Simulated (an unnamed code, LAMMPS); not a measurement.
# Gap against volume in amorphous ZrO2 at 5.04 g/cm^3 (84 atoms)

Density of this cell: 5.31 g/cm³. The cell holds 84 atoms: 28 Zr and 56 O. Cell: a = 10.167 Å, b = 10.485 Å, c = 10.135 Å, α = 88.8°, β = 87.2°, γ = 88.6°. The starting structure: 84 atoms (28 Zr, 56 O) placed at random at 5.04 g/cm³, melted at 5000 K for 10 ps at fixed volume with the Morse and Coulomb pair potential with partial charges (Pedone, Malavasi, Menziani, Cormack and Segre, J. Phys. Chem. B 110, 11780 (2006)). Quenched from 5000 K to 300 K at 50 K/ps and fixed volume, held 5 ps, then minimised at fixed cell.

Calculated with the unnamed code: Kohn-Sham DFT, PBE, PAW (set soft_2), plane waves; cutoff 420 eV, Γ point, fixed occupations. The relaxed cell was scaled evenly and the atoms were relaxed at each volume. The gap is that between the highest filled and the lowest empty Kohn-Sham level on the run's k-points.

| volume (Å³/atom) | gap (eV) |
| --- | --- |
| 11.556 | 3.488 |
| 12.070 | ? |
| 12.455 | 3.523 |
| 12.840 | 3.483 |
| 13.225 | 3.424 |
| 13.610 | 3.488 |

Task: Fit a straight line in ln V to the rows given and interpolate to the withheld row.

Worked fit:

A volume deformation potential makes the spacing linear in u = ln(V/V0), with V0 = 12.840 Å³ the relaxed volume; v is the spacing.

```
u = ln(V/V0)  v (eV)
   -0.105361  3.4883
  -0.0304599  3.5226
           0  3.4834
   0.0295583  3.4241
   0.0582691  3.4881
```

With n = 5: mean u = -0.00959869, mean v = 3.4813, Σ(u − ū)² = 0.015837, Σ(u − ū)(v − v̄) = -0.0032900. Slope b = -0.0032900 / 0.015837 = -0.20774; intercept a = v̄ − b ū = 3.4793.

At the withheld volume u = -0.06188, and v = a + b u.

Prediction at 12.070: 3.492 eV. The run gave 3.521 eV, so the fit is low by 0.029 eV (0.82 % of the value).

The rows follow a line only loosely (correlation 0.47 in size over all rows, under the 0.97 asked here), so the slope of -0.21 eV is a mean trend and no deformation potential. Among the rows given, the largest miss of the fit is at 13.225, by 0.049 eV (50 % of the range of the table).

Limits: The table spans 16 % in volume, wide for a linear law. Semilocal functionals tend to put gaps under measured ones. Only the Γ point is sampled. Atoms move by up to 1.0 Å in these relaxations, so the structure changes along the series. Defect or tail levels can set the spacing of a disordered cell.

Measured cost of this study's runs, whether or not they are used above (unnamed code, PBE, ZrO2, 84 atoms, k-mesh 1×1×1, cutoff 420 eV), all on 4 threads of Arm Neoverse V1, shared host:

| run | runs | wall time |
| --- | --- | --- |
| SCF and DOS | 1 | 26 s |
| relaxation of atoms | 5 | 1.7 to 4.8 min each |

[Logs are printed without paths, hosts, clocks, repeated set-up lines and the standing remarks that a program may print on its own settings, such as how far it seeks lower states.]

[Hosts, paths, dates, database ids (printed as entryN), source tags and the programs' standing remarks are cut or masked in the printed files.]
